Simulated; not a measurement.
### Relaxing a frame of liquid (Cs,Na,Li)Br from 1500 K (90 atoms)

The cell holds 90 atoms: 12 Cs, 17 Na, 16 Li and 45 Br. Its edges and angles: a = 16.804 Å, b = 16.804 Å, c = 16.804 Å, α = 90.0°, β = 90.0°, γ = 90.0°. 90 atoms (12 Cs, 17 Na, 16 Li, 45 Br) placed at random at 2.67 g/cm^3, melted at 1600 K for 10 ps at fixed volume with the Lennard-Jones and Coulomb ion parameters for SPC/E (Joung and Cheatham, J. Phys. Chem. B 112, 9020 (2008)), full charges. Snapshot at the end of a hold of 15 ps at 1500 K and zero pressure.; then relaxed.

| Property | Result |
| --- | --- |
| method | Kohn-Sham DFT, PBE, PAW (set soft_2), plane waves |
| program | unnamed code |
| settings of one run | cutoff 420 eV, 1×1×1 k-mesh, fixed occupations |
| cost | 3 runs, 18 min in all on 4 threads of Arm Neoverse V2, shared host (the runs of this entry) |
| notes | One k-point samples the zone, so gaps and level spacings can miss the band edges. The program’s warnings: xc potential rough in thin density. Between filled and empty levels lie 3.49 eV (at Γ alone); a semilocal functional tends to put such gaps too low. In a disordered cell it changes from sample to sample and from frame to frame. Only the Γ point is sampled, in a cell whose shortest periodic width is 17 Å. Spin–orbit coupling is left out, which matters for the levels of the heavy elements. |
| energy change in the relaxation | -152.1 meV/atom |
| r.m.s. displacement | 1.395 Å |
| largest displacement | 3.18 Å |
| free energy per atom | -2466.3746 eV/atom |
| pressure | -0.3188 GPa |
| r.m.s. force component | 0.00915 eV/Å |
| spacing of highest filled and lowest empty level | 3.491 eV |
| wall time of the 3 DFT runs | 18 min |

Relaxation lowers the energy by 152 meV/atom and moves atoms by 1.4 Å r.m.s.; the r.m.s. force component goes from 0.37 to 0.0092 eV/Å, the pressure goes from -0.30 to -0.32 GPa, and the gap from 2.33 to 3.49 eV. By the final cutoffs 12 of 144 bonded pairs parted and 40 joined. From the first step to the last the energy fell by 13.691 eV, and the largest move was 3.18 Å (Br59, with 1 other atom within 2 % of it).

[Hosts, paths, dates, database ids (printed as entryN), source tags and the programs' standing remarks are cut or masked in the printed files.]
